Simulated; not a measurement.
# The (111) face of bcc Cs (12-atom slab): surface electronic structure

Wanted: the bands by layer, the work function or ionisation potential, and valence spectra of the (111) face of bcc Cs (12-atom slab). Spin–orbit coupling is left out of the bands unless a step names it.

Calculated with an electronic-structure code; DFT, PBEsol, plane-wave PAW, default files, scalar-relativistic.

Most raw output is cut from this account.

## Step 1: Set-up

It takes space group Im-3m (No. 229, cubic). The conventional cell has a = 6.067 Å, b = 6.067 Å, c = 6.067 Å, α = 90.00°, β = 90.00°, γ = 90.00°.

Coordinates:

```cif
data_structure
_symmetry_space_group_name_H-M 'Im-3m'
_symmetry_Int_Tables_number 229
_cell_length_a 6.0670
_cell_length_b 6.0670
_cell_length_c 6.0670
_cell_angle_alpha 90.000
_cell_angle_beta 90.000
_cell_angle_gamma 90.000
_cell_volume 223.32
loop_
_atom_site_label
_atom_site_type_symbol
_atom_site_symmetry_multiplicity
_atom_site_Wyckoff_symbol
_atom_site_fract_x
_atom_site_fract_y
_atom_site_fract_z
_atom_site_occupancy
Cs1 Cs 2 a 0.00000 0.00000 0.00000 1
```

## Step 2: The crystal that the slab is cut from

The crystal itself, as given and without relaxation, is the reference for what the surface changes.

Input file input.yaml:

```yaml
crystal:
  lattice:
    - [-3.0335, 3.0335, 3.0335]
    - [3.0335, -3.0335, 3.0335]
    - [3.0335, 3.0335, -3.0335]
  atoms:
    - { symbol: Cs, position: [0.0, 0.0, 0.0] }
kpoints:
  mp_grid: { grid: [6, 6, 6] }
scf:
  occupations: { method: fermi_dirac, width: 0.05 }
  n_extra_bands: 4
hamiltonian:
  xc: pbesol
  pseudopotentials: { kind: paw }
output:
  forces: true
  stress: true
```

On the command line:

```sh
$ dft run input.yaml --threads 4 --pin off --max-ram 12288MiB --backend cpu --events-out ev --progress --plain --runs-dir out
```

It took 0.91 s on 4 threads of AMD EPYC 7R13 (Zen 3), shared host; peak memory 0.36 GiB; 2.1 s of CPU time.

Numbers from this step:

```
free energy             : -5585.7902 eV
energy at zero smearing : -5585.7810 eV
smearing term TS        : 0.01837 eV
Fermi energy            : 2.277 eV
symmetry operations     : 48
pressure                : -0.04650 GPa
```

The run ends at a pressure of -0.05 GPa.

## Step 3: Relaxing the atoms

System of this step: Cs. The cell holds 12 atoms: 12 Cs. Its edges and angles: a = 8.580 Å, b = 8.580 Å, c = 32.265 Å, α = 90.0°, β = 90.0°, γ = 60.0°. It derives from Cs. How the cell was made: stoichiometric; both faces alike. Regions: L1, 1 atom (1 Cs); L2, 1 atom (1 Cs); L3, 1 atom (1 Cs); mid, 2 atoms (2 Cs); rest, 7 atoms (7 Cs). Vacuum lies along c.

The cut or typed positions aren't at rest, and spectra shift with geometry, so the relaxation comes first. 4 atoms are held to stand for the bulk.

Input file input.yaml:

```yaml
crystal:
  lattice:
    - [8.5800336829, 0.0, 0.0]
    - [4.2900168415, 7.4305271347, 0.0]
    - [0.0, 0.0, 32.2653124575]
  atoms:
    - { symbol: Cs, position: [0.0, 0.0, 0.798545264] }
    - { symbol: Cs, position: [0.333333333, 0.333333333, 0.744264307] }
    - { symbol: Cs, position: [0.666666667, 0.666666667, 0.68998335] }
    - { symbol: Cs, position: [0.0, 0.0, 0.635702393] }
    - { symbol: Cs, position: [0.333333333, 0.333333333, 0.581421436] }
    - { symbol: Cs, position: [0.666666667, 0.666666667, 0.527140479] }
    - { symbol: Cs, position: [0.0, 0.0, 0.472859521] }
    - { symbol: Cs, position: [0.333333333, 0.333333333, 0.418578564] }
    - { symbol: Cs, position: [0.666666667, 0.666666667, 0.364297607] }
    - { symbol: Cs, position: [0.0, 0.0, 0.31001665] }
    - { symbol: Cs, position: [0.333333333, 0.333333333, 0.255735693] }
    - { symbol: Cs, position: [0.666666667, 0.666666667, 0.201454736] }
kpoints:
  mp_grid: { grid: [3, 3, 1] }
scf:
  occupations: { method: fermi_dirac, width: 0.05 }
  n_extra_bands: 11
hamiltonian:
  xc: pbesol
  pseudopotentials: { kind: paw }
output:
  forces: true
  write_potential: true
  volumetric_format: []
relax:
  f_tol: 0.03
  max_steps: 45
  constraints: [{ sites: [4, 5, 6, 7] }]
```

It took 40 s on 4 threads; peak memory 2.9 GiB; 2.6 min of CPU time.

Step by step:

| step | energy less that of the first step (eV) | largest force component (eV/Å) |
| --- | --- | --- |
| 1 | 0.0000 | 0.0509 |
| 2 | -0.0033 | 0.0486 |
| 3 | -0.0223 | 0.0187 |
| 4 | -0.0281 | 0.0112 |
| 5 | -0.0284 | 0.0061 |

Forces are held to the 12 operations that the run works with; a distortion that breaks them can't arise in this run.

The atoms that moved most (Å):

| atom | dx | dy | dz | length |
| --- | --- | --- | --- | --- |
| Cs1 | 0.000 | 0.000 | -0.436 | 0.436 |
| Cs12 | 0.000 | 0.000 | 0.436 | 0.436 |
| Cs11 | 0.000 | 0.000 | 0.186 | 0.186 |
| Cs2 | 0.000 | 0.000 | -0.186 | 0.186 |
| Cs9 | 0.000 | 0.000 | 0.173 | 0.173 |
| Cs4 | 0.000 | 0.000 | -0.173 | 0.173 |
| Cs3 | 0.000 | 0.000 | 0.050 | 0.050 |
| Cs10 | 0.000 | 0.000 | -0.050 | 0.050 |

This step gave:

```
free energy               : -67028.8395 eV
energy at zero smearing   : -67028.7783 eV
smearing term TS          : 0.1224 eV
Fermi energy              : 0.8201 eV
symmetry operations       : 12
work function, upper face : 1.981 eV
work function, lower face : 1.981 eV
```

The relaxation ends 2.4 meV an atom lower, with a largest force component of 0.0061 eV/Å on the free atoms.

## Step 4: Layer-resolved bands, DOS and potential

This is the main run. States are solved along the surface zone's path and weighed by where they lie along the normal, since photoemission sees the top layers.

Input file input.yaml:

```yaml
crystal:
  lattice:
    - [8.5800336829, 0.0, 0.0]
    - [4.2900168415, 7.4305271347, 0.0]
    - [0.0, 0.0, 32.2653124575]
  atoms:
    - { symbol: Cs, position: [0.0, 0.0, 0.7850275265] }
    - { symbol: Cs, position: [0.3333333333, 0.3333333333, 0.7385007689] }
    - { symbol: Cs, position: [0.6666666667, 0.6666666667, 0.6915382231] }
    - { symbol: Cs, position: [0.0, 0.0, 0.6303452159] }
    - { symbol: Cs, position: [0.3333333333, 0.3333333333, 0.581421436] }
    - { symbol: Cs, position: [0.6666666667, 0.6666666667, 0.527140479] }
    - { symbol: Cs, position: [0.0, 0.0, 0.472859521] }
    - { symbol: Cs, position: [0.3333333333, 0.3333333333, 0.418578564] }
    - { symbol: Cs, position: [0.6666666667, 0.6666666667, 0.3696547841] }
    - { symbol: Cs, position: [0.0, 0.0, 0.3084617769] }
    - { symbol: Cs, position: [0.3333333333, 0.3333333333, 0.2614992311] }
    - { symbol: Cs, position: [0.6666666667, 0.6666666667, 0.2149724735] }
kpoints:
  mp_grid: { grid: [6, 6, 1] }
scf:
  occupations: { method: fermi_dirac, width: 0.05 }
  n_extra_bands: 67
hamiltonian:
  xc: pbesol
  pseudopotentials: { kind: paw }
output:
  forces: true
  write_potential: true
  volumetric_format: []
  efg: { contact_densities: true }
  dos:
    projected: true
    de: 0.05
    e_range: [-30, 12]
    method: { smearing: { sigma: 0.15, scheme: gaussian } }
  eigenstates:
    kpoints:
      - [-0.33333333, 0.33333333, 0.0]
      - [-0.375, 0.3125, 0.0]
      - [-0.41666667, 0.29166667, 0.0]
      - [-0.45833333, 0.27083333, 0.0]
      - [0.5, 0.25, 0.0]
      - [0.45833333, 0.22916667, 0.0]
      # [... 30 more points ...]
      - [-0.375, 0.25, 0.0]
      - [-0.35416667, 0.29166667, 0.0]
    e_range: [-8.0, 4.0]
    unfold:
      supercell_matrix: [[1, 0, 0], [0, 1, 0], [0, 0, 1]]
      layers:
        axis: 3
        edges: [0.091001, 0.28498, 0.429991, 0.570009, 0.715019, 0.908998]
```

Run time: 4.1 min. Hardware: 4 threads; peak memory 8.3 GiB.

Numbers from this step:

```
free energy                                    : -67028.8434 eV
energy at zero smearing                        : -67028.7749 eV
smearing term TS                               : 0.1369 eV
Fermi energy                                   : 0.8438 eV
zero of energy                                 : Fermi level
share of occupied states in no projected shell : 0.0039 of the occupied states in the window
DOS at the Fermi level                         : 16.29 states/eV/cell
work function, upper face                      : 1.971 eV
work function, lower face                      : 1.971 eV
```

A(k,E), total over k along the path and E. Zero: Fermi level.

Values in eV⁻¹, 12 rows by 16 columns, each cell a mean:
```
14.2 14.8 14.4 15.9 17.2 16.1 16.5 16.5 16.8 16.4 14.4 12.8 12.7 13.4 14.5 14.1
21.7 20.1 19.0 16.0 14.2 13.3 12.2 12.5 13.9 15.5 17.9 19.0 19.5 19.7 20.4 21.5
 9.2 11.1 12.7 14.8 17.9 20.0 20.2 20.0 18.7 16.3 14.1 12.8 12.2 11.5 10.4  9.1
10.4  9.6  7.8  6.5  4.0  2.7  2.5  2.5  2.9  4.9  6.6  7.3  7.2  7.7  8.9 10.7
 2.2  2.6  3.0  3.2  2.7  2.4  2.4  2.5  2.4  3.0  3.1  3.3  3.8  3.6  2.7  2.2
 0.1  0.1  0.2  0.3  0.9  1.3  1.4  1.4  1.2  0.6  0.2  0.2  0.1  0.1  0.1  0.1
 0.1  0.1  0.1  0.1  0.1  0.1  0.1  0.1  0.1  0.1  0.1  0.1  0.1  0.1  0.1  0.1
 0.0  0.0  0.0  0.0  0.0  0.0  0.0  0.0  0.0  0.0  0.0  0.0  0.0  0.0  0.0  0.0
 0.0  0.0  0.0  0.0  0.0  0.0  0.0  0.0  0.0  0.0  0.0  0.0  0.0  0.0  0.0  0.0
 0.0  0.0  0.0  0.0  0.0  0.0  0.0  0.0  0.0  0.0  0.0  0.0  0.0  0.0  0.0  0.0
 0.0  0.0  0.0  0.0  0.0  0.0  0.0  0.0  0.0  0.0  0.0  0.0  0.0  0.0  0.0  0.0
 0.0  0.0  0.0  0.0  0.0  0.0  0.0  0.0  0.0  0.0  0.0  0.0  0.0  0.0  0.0  0.0
```
Columns: k along the path (Å⁻¹) from 0 to 1.16; rows upwards: E (eV) from -7.7 to 2.97.

A(k,E), top over k along the path and E. Zero: Fermi level.

Values in eV⁻¹, 12 rows by 16 columns, each cell a mean:
```
2.84 3.01 2.89 3.09 3.35 3.31 3.70 3.54 3.33 3.18 2.83 2.56 2.57 2.73 2.92 2.82
4.25 4.03 3.98 3.55 3.36 3.25 3.08 3.14 3.34 3.58 3.92 4.02 4.07 4.10 4.12 4.23
2.00 2.26 2.46 2.74 3.06 3.15 3.07 3.06 2.99 2.87 2.59 2.40 2.32 2.24 2.13 1.99
1.87 1.65 1.25 0.99 0.65 0.54 0.50 0.52 0.55 0.78 1.03 1.27 1.34 1.44 1.63 1.93
0.23 0.35 0.47 0.55 0.53 0.52 0.53 0.54 0.51 0.55 0.53 0.45 0.46 0.43 0.29 0.21
0.02 0.02 0.03 0.04 0.09 0.13 0.16 0.15 0.12 0.06 0.03 0.03 0.02 0.02 0.02 0.02
0.01 0.01 0.01 0.01 0.01 0.01 0.01 0.01 0.01 0.01 0.01 0.01 0.01 0.01 0.01 0.01
0.01 0.01 0.01 0.01 0.01 0.01 0.01 0.01 0.01 0.01 0.01 0.01 0.01 0.01 0.01 0.01
0.01 0.01 0.01 0.01 0.01 0.01 0.01 0.01 0.01 0.01 0.01 0.01 0.01 0.01 0.01 0.01
0.00 0.00 0.00 0.00 0.00 0.00 0.00 0.00 0.00 0.00 0.00 0.00 0.00 0.00 0.00 0.00
0.00 0.00 0.00 0.00 0.00 0.00 0.00 0.00 0.00 0.00 0.00 0.00 0.00 0.00 0.00 0.00
0.00 0.00 0.00 0.00 0.00 0.00 0.00 0.00 0.00 0.00 0.00 0.00 0.00 0.00 0.00 0.00
```
Columns: k along the path (Å⁻¹) from 0 to 1.16; rows upwards: E (eV) from -7.7 to 2.97.

A(k,E), middle over k along the path and E. Zero: Fermi level.

Values in eV⁻¹, 12 rows by 16 columns, each cell a mean:
```
2.0 2.1 2.2 2.7 3.1 2.9 2.9 3.0 3.1 2.9 2.4 2.0 1.8 1.9 2.1 2.0
4.1 3.8 3.4 2.7 2.2 1.9 1.7 1.7 2.1 2.5 3.2 3.5 3.6 3.6 3.8 4.1
1.6 2.1 2.6 3.1 3.7 4.4 4.5 4.5 4.1 3.4 2.9 2.6 2.5 2.3 2.0 1.6
2.2 2.1 1.7 1.3 0.8 0.5 0.4 0.5 0.5 1.0 1.5 1.6 1.5 1.6 1.8 2.2
0.6 0.5 0.6 0.7 0.5 0.5 0.4 0.5 0.4 0.6 0.7 0.7 0.9 0.8 0.7 0.6
0.0 0.0 0.0 0.1 0.3 0.4 0.4 0.4 0.3 0.2 0.1 0.0 0.0 0.0 0.0 0.0
0.0 0.0 0.0 0.0 0.0 0.0 0.0 0.0 0.0 0.0 0.0 0.0 0.0 0.0 0.0 0.0
0.0 0.0 0.0 0.0 0.0 0.0 0.0 0.0 0.0 0.0 0.0 0.0 0.0 0.0 0.0 0.0
0.0 0.0 0.0 0.0 0.0 0.0 0.0 0.0 0.0 0.0 0.0 0.0 0.0 0.0 0.0 0.0
0.0 0.0 0.0 0.0 0.0 0.0 0.0 0.0 0.0 0.0 0.0 0.0 0.0 0.0 0.0 0.0
0.0 0.0 0.0 0.0 0.0 0.0 0.0 0.0 0.0 0.0 0.0 0.0 0.0 0.0 0.0 0.0
0.0 0.0 0.0 0.0 0.0 0.0 0.0 0.0 0.0 0.0 0.0 0.0 0.0 0.0 0.0 0.0
```
Columns: k along the path (Å⁻¹) from 0 to 1.16; rows upwards: E (eV) from -7.7 to 2.97.

Peaks of A(k,E) at the labelled points: for each region the eleven nearest the zero at most, each over 6 % of that point's highest, and the highest may be left out; weight and spread sum the levels within three half widths or 0.3 eV, so near peaks share levels. Peaks of the spectral function, the first 40 of 99 rows:

| point | weight on | E (eV) | A (1/eV) | weight near the peak | rms spread of levels (eV) |
| --- | --- | --- | --- | --- | --- |
| K | total | -0.56 | 19.91 | 6 | 0.101 |
| K | total | -0.36 | 20.15 | 7 | 0.17 |
| K | total | -0.06 | 20.48 | 4 | 0.129 |
| K | total | 0.26 | 18.84 | 3 | 0.015 |
| K | total | 0.7 | 14.48 | 3 | 0.101 |
| K | total | 0.92 | 11.21 | 7 | 0.176 |
| K | total | 1.04 | 22.73 | 8 | 0.14 |
| K | total | 1.36 | 30.68 | 9 | 0.1 |
| K | total | 1.52 | 19.24 | 17 | 0.204 |
| K | total | 1.72 | 37.38 | 13 | 0.105 |
| K | total | 1.8 | 43.94 | 14 | 0.128 |
| K | top | -0.56 | 1.631 | 0.749 | 0.092 |
| K | top | -0.36 | 3.495 | 0.991 | 0.175 |
| K | top | -0.06 | 4.502 | 0.84 | 0.119 |
| K | top | 0.26 | 3.667 | 0.577 | 0.014 |
| K | top | 0.7 | 4.406 | 0.87 | 0.095 |
| K | top | 0.92 | 2.438 | 1.694 | 0.19 |
| K | top | 1.04 | 4.294 | 1.418 | 0.139 |
| K | top | 1.36 | 4.449 | 1.719 | 0.118 |
| K | top | 1.52 | 5.675 | 2.869 | 0.179 |
| K | top | 1.72 | 6.979 | 2.695 | 0.125 |
| K | top | 1.82 | 7.339 | 2.269 | 0.105 |
| K | middle | -0.58 | 6.229 | 1.151 | 0.071 |
| K | middle | -0.38 | 1.567 | 1.151 | 0.071 |
| K | middle | -0.06 | 6.008 | 1.124 | 0.116 |
| K | middle | 0.26 | 3.449 | 0.548 | 0.015 |
| K | middle | 0.7 | 1.288 | 0.323 | 0.107 |
| K | middle | 1.04 | 4.329 | 1.847 | 0.133 |
| K | middle | 1.28 | 7.243 | 2.423 | 0.132 |
| K | middle | 1.34 | 6.668 | 1.931 | 0.086 |
| K | middle | 1.8 | 11.19 | 2.514 | 0.083 |
| K | middle | 2.18 | 2.015 | 0.316 | 0.06 |
| K | middle | 2.5 | 3.704 | 0.947 | 0.08 |
| Γ | total | -1.66 | 6.806 | 2 | 0.115 |
| Γ | total | -1.44 | 6.722 | 2 | 0.115 |
| Γ | total | -1.04 | 6.728 | 1 | 0 |
| Γ | total | -0.52 | 6.732 | 1 | 0 |
| Γ | total | 0.06 | 6.895 | 1 | 0 |
| Γ | total | 0.7 | 24.35 | 14 | 0.128 |
| Γ | total | 0.9 | 40.47 | 17 | 0.152 |

The DOS has structure finer than the step of the table below, so its rows give means over 2 eV, whole bins alone (the curve runs from -26.2 to 3.42 eV). Peaks (eV: height): total -23.9: 62.2, -10.7: 170; Cs 5p -10.7: 169; Cs 6s 0.1: 15.1; Cs 6p* 1.7: 42.3; Cs 5s -23.9: 61.9.

* holds the states left over by the projection beside any projected weight of its own. Table of DOS by E, zero at the Fermi level; means over each step; values in states/eV/cell:

| E (eV) | total | Cs 5p | Cs 6s | Cs 6p* | Cs 5s |
| --- | --- | --- | --- | --- | --- |
| -24 | 12.0 | 2.9e-4 | 0.0501 | 0 | 11.9 |
| -22 | 0 | 0 | 0 | 0 | 0 |
| -20 | 0 | 0 | 0 | 0 | 0 |
| -18 | 0 | 0 | 0 | 0 | 0 |
| -16 | 0 | 0 | 0 | 0 | 0 |
| -14 | 0 | 0 | 0 | 0 | 0 |
| -12 | 3.21 | 3.20 | 0.0104 | 2.4e-4 | 0 |
| -10 | 32.8 | 32.7 | 0.134 | 0.00248 | 0 |
| -8 | 0 | 0 | 0 | 0 | 0 |
| -6 | 0 | 0 | 0 | 0 | 0 |
| -4 | 0 | 0 | 0 | 0 | 0 |
| -2 | 1.21 | 0 | 1.19 | 0.0242 | 0 |
| 0 | 16.0 | 0 | 8.78 | 7.20 | 0 |
| 2 | 33.6 | 0 | 1.02 | 32.5 | 0 |

This run's widths, added to any smearing of the DOS itself: Gaussian 0.3 eV, Lorentzian 0.1 eV plus 0.05 an eV of depth. Intensity against binding energy, zero at the Fermi level; values in % of the maximum within 13 eV:

| binding energy (eV) | 21.2 eV | 40.8 eV | 400 eV | 1486.7 eV | 5414.7 eV |
| --- | --- | --- | --- | --- | --- |
| -1 | 0.0981 | 0.108 | 0.132 | 0.127 | 0.137 |
| 0 | 0.156 | 0.448 | 1.02 | 0.891 | 1.15 |
| 1 | 0.170 | 0.421 | 0.931 | 0.817 | 1.05 |
| 2 | 0.178 | 0.198 | 0.245 | 0.235 | 0.255 |
| 3 | 0.225 | 0.236 | 0.259 | 0.254 | 0.263 |
| 4 | 0.297 | 0.308 | 0.330 | 0.324 | 0.334 |
| 5 | 0.410 | 0.423 | 0.445 | 0.439 | 0.449 |
| 6 | 0.603 | 0.617 | 0.642 | 0.635 | 0.645 |
| 7 | 0.974 | 0.988 | 1.02 | 1.01 | 1.02 |
| 8 | 1.83 | 1.84 | 1.88 | 1.87 | 1.89 |
| 9 | 4.64 | 4.55 | 4.70 | 4.71 | 4.72 |
| 10 | 27.2 | 25.2 | 27.3 | 27.7 | 27.8 |
| 11 | 73.2 | 82.7 | 73.6 | 71.5 | 70.9 |
| 12 | - | 9.63 | 8.57 | 8.32 | 8.26 |
| 13 | - | 2.85 | 2.70 | 2.64 | 2.65 |
| 14 | - | 1.35 | 1.37 | 1.33 | 1.36 |
| 15 | - | 0.795 | 0.876 | 0.849 | 0.890 |
| 16 | - | 0.529 | 0.662 | 0.634 | 0.689 |
| 17 | - | 0.384 | 0.576 | 0.544 | 0.617 |
| 18 | - | 0.300 | 0.574 | 0.534 | 0.634 |
| 19 | - | 0.255 | 0.658 | 0.602 | 0.747 |
| 20 | - | 0.240 | 0.878 | 0.794 | 1.02 |
| 21 | - | 0.268 | 1.41 | 1.26 | 1.67 |
| 22 | - | 0.404 | 2.93 | 2.62 | 3.52 |
| 23 | - | 1.05 | 9.53 | 8.53 | 11.6 |
| 24 | - | 2.70 | 24.2 | 21.3 | 28.9 |
| 25 | - | 0.986 | 7.84 | 6.79 | 9.14 |
| 26 | - | 0.347 | 2.55 | 2.23 | 2.99 |

Maxima picked by a test of local sharpness, so broad peaks and shoulders can be missing; peaks within 0.45 eV of a curve's cut are left out. Valence peaks, by row:

| photon energy (eV) | binding energy (eV) | height (% of the maximum within 13 eV) | main shell | its share (%) |
| --- | --- | --- | --- | --- |
| 21.2 | 10.7 | 100 | Cs 5p | 100 |
| 40.8 | 10.75 | 100 | Cs 5p | 99.98 |
| 400 | 23.9 | 24.56 | Cs 5s | 99.66 |
| 400 | 10.7 | 100 | Cs 5p | 99.9 |
| 1487 | 23.9 | 21.74 | Cs 5s | 99.62 |
| 1487 | 10.65 | 100 | Cs 5p | 99.92 |
| 5415 | 23.9 | 29.47 | Cs 5s | 99.71 |
| 5415 | 10.65 | 100 | Cs 5p | 99.89 |

From the Fermi level. Planar mean, electrostatic potential against z:

| z (Å) | planar mean, electrostatic potential (eV) |
| --- | --- |
| 0 | 1.97 |
| 1 | 1.97 |
| 2 | 1.97 |
| 3 | 1.96 |
| 4 | 1.92 |
| 5 | 1.73 |
| 6 | 0.687 |
| 7 | -0.848 |
| 8 | -1.13 |
| 9 | -1.07 |
| 10 | -0.667 |
| 11 | -0.00226 |
| 12 | -0.670 |
| 13 | -0.806 |
| 14 | -0.581 |
| 15 | -0.620 |
| 16 | -0.505 |
| 17 | -0.646 |
| 18 | -0.515 |
| 19 | -0.751 |
| 20 | -0.729 |
| 21 | -0.222 |
| 22 | -0.526 |
| 23 | -1.09 |
| 24 | -1.03 |
| 25 | -1.00 |
| 26 | 0.0416 |
| 27 | 1.62 |
| 28 | 1.89 |
| 29 | 1.95 |
| 30 | 1.97 |
| 31 | 1.97 |
| 32 | 1.97 |

Window up to 3.4 eV. Shell moments, by row:

| element | shell | occupied states an atom | centre of occupied part (eV) | rms width of occupied part (eV) | centre up to the window's top (eV) | rms width up to the window's top (eV) |
| --- | --- | --- | --- | --- | --- | --- |
| Cs | 5s | 1.992 | -23.91 | 0.1819 | -23.91 | 0.1819 |
| Cs | 6s | 0.9871 | -1.044 | 2.658 | -0.1815 | 2.198 |
| Cs | 5p | 5.976 | -10.7 | 0.1888 | -10.7 | 0.1888 |
| Cs | 6p* | 0.05069 | -0.4724 | 1.037 | 2.093 | 0.9272 |

Broadened DOS, unweighted empty DOS against E, zero at the Fermi level; read off at these points:

| E (eV) | broadened DOS, unweighted empty DOS (states/eV/cell) |
| --- | --- |
| -0.93 | 1.9e-4 |
| -0.82 | 0.00135 |
| -0.72 | 0.00763 |
| -0.62 | 0.0357 |
| -0.53 | 0.137 |
| -0.42 | 0.438 |
| -0.33 | 1.16 |
| -0.23 | 2.57 |
| -0.12 | 4.82 |
| -0.03 | 7.71 |
| 0.07 | 10.7 |
| 0.17 | 13.4 |
| 0.28 | 15.5 |
| 0.38 | 17.3 |
| 0.47 | 19.4 |
| 0.57 | 22.0 |
| 0.68 | 25.2 |
| 0.78 | 28.6 |
| 0.88 | 31.7 |
| 1.07 | 35.8 |
| 1.18 | 36.9 |
| 1.27 | 37.8 |
| 1.38 | 38.5 |
| 1.48 | 39.0 |
| 1.57 | 39.1 |
| 1.68 | 38.3 |
| 1.77 | 36.6 |
| 1.88 | 34.2 |
| 1.98 | 31.8 |
| 2.08 | 29.9 |
| 2.17 | 28.7 |
| 2.27 | 28.2 |
| 2.38 | 28.1 |
| 2.48 | 28.4 |
| 2.58 | 29.1 |
| 2.67 | 30.5 |
| 2.77 | 32.7 |
| 2.88 | 35.6 |

Recipe: projected DOS times atomic cross section and asymmetry factor (linear light, 54.7° from the polarisation), occupied states only, Fermi edge at 300 K, a Lorentzian width of 0.1 eV growing by 0.05 eV per eV of binding energy, and a resolution of 0.3 eV. Each atom is damped by exp[−depth/(λ cos θ)], θ = 0° from the normal, λ from the universal curve. Curves are cut 10 eV under the photon energy, above any shell that the free atom's threshold puts out of reach, or at the lower edge of the window: 11.2 eV at 21.2 eV, 26.2 eV at 40.8 eV, 26.2 eV at 400 eV, 26.2 eV at 1486.7 eV and 26.2 eV at 5414.7 eV. A star in tables and legends marks shells that hold the states left over by the projection (0.4 % of the filled ones), a stand-in for orbitals that the files don't project on. Matrix elements of the solid and inelastic losses aren't modelled, nor non-dipole terms, which matter above 3 keV.

How the area divides among the shells (%):

| shell | 21.2 eV | 40.8 eV | 400 eV | 1486.7 eV | 5414.7 eV |
| --- | --- | --- | --- | --- | --- |
| Cs 5s | 0.0 | 4.1 | 28.4 | 26.1 | 32.4 |
| Cs 5p | 99.9 | 95.5 | 70.7 | 73.1 | 66.6 |

Regions along c: top from 23.1 to 29.3 Å, middle from 13.9 to 18.4 Å.

The largest force component on a free atom is 0.012 eV/Å, so the atoms are at rest for these settings too. At the Fermi level the DOS is 16.29 states/eV a cell, and on the broadened curves Cs 6s holds 89 % of the total there.

## Step 5: Summary of results

```
work function : 1.97 eV
```

What this shows: The Fermi level of the (111) face of bcc Cs (12-atom slab) lies 1.97 eV below the vacuum. Only the strongest levels a point were stored, too few to count surface states. At 21.2 eV the valence spectrum has its highest listed peak within 10.8 eV at 10.7 eV (Cs 5p). At 1486.7 eV the valence spectrum has its highest listed peak within 13 eV at 10.7 eV (Cs 5p). The shell named is the one with most of the intensity, cross sections included, not always the one with most states there. Spin–orbit coupling is left out, which matters for the heavy atoms here.

[Logs are printed without paths, hosts, clocks, repeated set-up lines and the standing remarks that a program may print on its own settings, such as how far it seeks lower states.]

[Hosts, paths, dates, database ids (printed as entryN), source tags and the programs' standing remarks are cut or masked in the printed files.]

[Maps of the electrostatic potential energy from the program leave out the sawtooth potential of an applied field or a dipole correction, so their vacuum need not be flat; work functions include it.]
